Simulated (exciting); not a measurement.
# O K-edge absorption of Cu2O (Cuprite), all-electron BSE

Aim: the O K absorption edge of Cu2O (Cuprite) with the electron–hole interaction treated explicitly, and what each term of the kernel does.

Program: exciting sodium. Level of theory: X-ray absorption, core-level Bethe-Salpeter equation, exchange and statically screened direct term, Tamm-Dancoff, all-electron LAPW+lo LDA. Results are calculated unless marked as measured.

The database entry behind the starting cell differs from later determinations by our own check (0.1 to 0.3 % short, probably kX units), so it need not match the best structure at ambient conditions.

## Step 1: Starting point

Symmetry: Pn-3m, No. 224, cubic system. The conventional cell has a = 4.260 Å, b = 4.260 Å, c = 4.260 Å, α = 90.00°, β = 90.00°, γ = 90.00°. Nearest to Cu lie 2 O at 1.84 Å. Nearest to O lie 4 Cu at 1.84 Å. Farther neighbours and most contacts between anions are not listed.

As a file:

```
Cu O
1.0
     4.26000    0.00000    0.00000
     0.00000    4.26000    0.00000
     0.00000    0.00000    4.26000
Cu O
4 2
Direct
  0.75000 0.25000 0.75000
  0.75000 0.75000 0.25000
  0.25000 0.75000 0.75000
  0.25000 0.25000 0.25000
  0.50000 0.50000 0.50000
  0.00000 0.00000 0.00000
```

Differences between curves are given as r.m.s. difference over r.m.s. height.

## Step 2: Ground state

The species files are the program's own, with muffin-tin radii set in the input.

input.xml reads:

```
<input>
  <title>Cu2O</title>
  <structure speciespath="." autormt="false" epslat="1.0e-5">
    <crystal>
      <basevect>8.0502332894 0.0000000000 0.0000000000</basevect>
      <basevect>0.0000000000 8.0502332894 0.0000000000</basevect>
      <basevect>0.0000000000 0.0000000000 8.0502332894</basevect>
    </crystal>
    <species speciesfile="Cu.xml" rmt="1.960">
      <atom coord="0.7500000000 0.2500000000 0.7500000000"/>
      <atom coord="0.7500000000 0.7500000000 0.2500000000"/>
      <atom coord="0.2500000000 0.7500000000 0.7500000000"/>
      <atom coord="0.2500000000 0.2500000000 0.2500000000"/>
    </species>
    <species speciesfile="O.xml" rmt="1.421">
      <atom coord="0.5000000000 0.5000000000 0.5000000000"/>
      <atom coord="0.0000000000 0.0000000000 0.0000000000"/>
    </species>
  </structure>
  <groundstate do="fromscratch" xctype="LDA_PW" ngridk="4 4 4" rgkmax="7" gmaxvr="14" nempty="8" swidth="0.001" maxscl="100" epsengy="1e-5"/>
</input>
```

On the command line:

```console
OMP_NUM_THREADS=1 mpirun -n 4 exciting
```

Log:

```text
EXCITING SODIUM started
********************************************************************************
* Ground-state run starting from atomic densities                              *
********************************************************************************
+ Starting initialization                                                      +
 Lattice vectors (cartesian) :
      8.0502332894      0.0000000000      0.0000000000
      0.0000000000      8.0502332894      0.0000000000
      0.0000000000      0.0000000000      8.0502332894
 Reciprocal lattice vectors (cartesian) :
      0.7804972951      0.0000000000      0.0000000000
      0.0000000000      0.7804972951      0.0000000000
      0.0000000000      0.0000000000      0.7804972951
 Unit cell volume                           :     521.7054795234
 Brillouin zone volume                      :       0.4754602418
 Species :    1 (Cu)
     parameters loaded from                 :    Cu.xml
     name                                   :    copper
     nuclear charge                         :     -29.00000000
     electronic charge                      :      29.00000000
     atomic mass                            :  115837.27170000
     muffin-tin radius                      :       1.96000000
     # of radial points in muffin-tin       :     350
     atomic positions (lattice) :
       1 :   0.25000000  0.75000000  0.25000000
       2 :   0.25000000  0.25000000  0.75000000
       3 :   0.75000000  0.25000000  0.25000000
       4 :   0.75000000  0.75000000  0.75000000
 Species :    2 (O)
     parameters loaded from                 :    O.xml
     name                                   :    oxygen
     nuclear charge                         :      -8.00000000
     electronic charge                      :       8.00000000
     atomic mass                            :   29165.12203000
     muffin-tin radius                      :       1.42100000
     # of radial points in muffin-tin       :     250
     atomic positions (lattice) :
       1 :   0.00000000  0.00000000  0.00000000
       2 :   0.50000000  0.50000000  0.50000000
 Total number of atoms per unit cell        :       6
 Spin treatment                             :    spin-unpolarised
 Number of Bravais lattice symmetries       :      48
 Number of crystal symmetries               :      48
 k-point grid                               :       4    4    4
 Total number of k-points                   :      10
 k-point set is reduced with crystal symmetries
 R^MT_min * |G+k|_max (rgkmax)              :       7.00000000
 Species with R^MT_min                      :       2 (O)
 Maximum |G+k| for APW functions            :       4.92610837
 Maximum |G| for potential and density      :      14.00000000
 G-vector grid sizes                        :      36    36    36
 Total number of G-vectors                  :   24111
 Maximum angular momentum used for
     APW functions                          :       8
     computing H and O matrix elements      :       8
     potential and density                  :       8
     inner part of muffin-tin               :       2
 Total nuclear charge                       :    -132.00000000
 Total electronic charge                    :     132.00000000
 Total core charge                          :      52.00000000
 Total valence charge                       :      80.00000000
 Number of empty states                     :       8
 Total number of valence states             :      49
 Maximum Hamiltonian size                   :    1130
 Maximum number of plane-waves              :    1074
 Total number of local-orbitals             :      56
 Exchange-correlation type                  :       3
     Perdew-Wang, Phys. Rev. B 45, 13244 (1992)
 Smearing scheme                            :    Gaussian
 Smearing width                             :       0.00100000
 Using multisecant Broyden potential mixing
+ Ending initialization                                                        +
********************************************************************************
* Groundstate module started                                                   *
********************************************************************************
 Output level for this task is set to normal
+ Self-consistent loop started                                                 +
 Density and potential initialised from atomic data
+ SCF iteration number :    1                                                  +
 Total energy                               :     -6704.51801110
 _______________________________________________________________
 Fermi energy                               :         0.24198225
 Kinetic energy                             :      6895.84345626
 Coulomb energy                             :    -13326.40608236
 Exchange energy                            :      -262.62628701
 Correlation energy                         :       -11.32909799
 DOS at Fermi energy (states/Ha/cell)       :         0.00000577
 Electron charges :
     core                                   :        52.00000000
     core leakage                           :         0.00809190
     valence                                :        80.00000000
     interstitial                           :        10.54999671
     charge in muffin-tin spheres :
                  atom     1    Cu          :        26.76100927
                  atom     2    Cu          :        26.76100927
                  atom     3    Cu          :        26.76100927
                  atom     4    Cu          :        26.76100927
                  atom     5     O          :         7.20298310
                  atom     6     O          :         7.20298310
     total charge in muffin-tins            :       121.45000329
     total charge                           :       132.00000000
 Estimated fundamental gap                  :         0.00813455
        valence-band maximum at    1      0.0000  0.0000  0.0000
     conduction-band minimum at    1      0.0000  0.0000  0.0000
[... further iterations ...]
| Convergence targets achieved. Performing final SCF iteration                 +
 Total energy                               :     -6759.50583040
 _______________________________________________________________
 Fermi energy                               :         0.19448636
 Kinetic energy                             :      6868.67153513
 Coulomb energy                             :    -13351.99757690
 Exchange energy                            :      -264.79408430
 Correlation energy                         :       -11.38570432
 DOS at Fermi energy (states/Ha/cell)       :         0.00000000
 Electron charges :
     core                                   :        52.00000000
     core leakage                           :         0.00759802
     valence                                :        80.00000000
     interstitial                           :         9.73818893
     charge in muffin-tin spheres :
                  atom     1    Cu          :        27.28339627
                  atom     2    Cu          :        27.28339627
                  atom     3    Cu          :        27.28339627
                  atom     4    Cu          :        27.28339627
                  atom     5     O          :         6.56411300
                  atom     6     O          :         6.56411300
     total charge in muffin-tins            :       122.26181107
     total charge                           :       132.00000000
 Estimated fundamental gap                  :         0.01979334
        valence-band maximum at    1      0.0000  0.0000  0.0000
     conduction-band minimum at    1      0.0000  0.0000  0.0000
+ Self-consistent loop stopped                                                 +
 STATE.OUT is written
********************************************************************************
* Groundstate module stopped                                                   *
********************************************************************************
 Total time spent (seconds)                 :       116.41
| EXCITING SODIUM stopped                                                      =
```

It took 1.9 min on 4 MPI ranks of Arm Neoverse V1, shared host.

The mesh shows a gap of 0.54 eV. Core levels (Dirac, from the valence top):

```csv
atom,level,energy (eV)
Cu,2s1/2,-1057.5
Cu,2p1/2,-927.2
Cu,2p3/2,-906.8
Cu,3s1/2,-111.2
O,1s1/2,-503.5
```

## Step 3: A richer basis for the empty states

Each species file gets more local orbitals, built from u and its energy derivative at 0.15 Ha and u at 0.9 Ha.

input.xml is that of step 2.

SPECIES.xml, added lines reads:

```
<lo l="L">  <!-- L = 0, 1, 2 -->
  <wf matchingOrder="0" trialEnergy="0.1500" searchE="false"/>
  <wf matchingOrder="1" trialEnergy="0.1500" searchE="false"/>
  <wf matchingOrder="0" trialEnergy="0.9000" searchE="false"/>
</lo>
```

On the command line:

```console
OMP_NUM_THREADS=1 mpirun -n 4 exciting
```

Log:

```text
EXCITING SODIUM started
********************************************************************************
* Ground-state run starting from atomic densities                              *
********************************************************************************
+ Starting initialization                                                      +
[... lattice and species ...]
 Spin treatment                             :    spin-unpolarised
 Number of Bravais lattice symmetries       :      48
[...]
valence-band maximum at    1      0.0000  0.0000  0.0000
     conduction-band minimum at    1      0.0000  0.0000  0.0000
+ Self-consistent loop stopped                                                 +
 STATE.OUT is written
********************************************************************************
* Groundstate module stopped                                                   *
********************************************************************************
 Total time spent (seconds)                 :       128.22
| EXCITING SODIUM stopped                                                      =
[key lines of the parts left out:]
Total energy                               :     -6759.50911196
Fermi energy                               :         0.19528312
```

Elapsed: 2.1 min, on 4 MPI ranks.

Against the first ground state the total energy moves by -15 meV an atom and the gap by 0.00 eV.

(Part 1 of 3 ends here.)

[Banner, clock and machine lines of the logs are left out without a mark of their own.]

[Logs are printed without paths, hosts, clocks, repeated set-up lines and the standing remarks that a program may print on its own settings, such as how far it seeks lower states.]

[Hosts, paths, dates, database ids (printed as entryN), source tags and the programs' standing remarks are cut or masked in the printed files.]
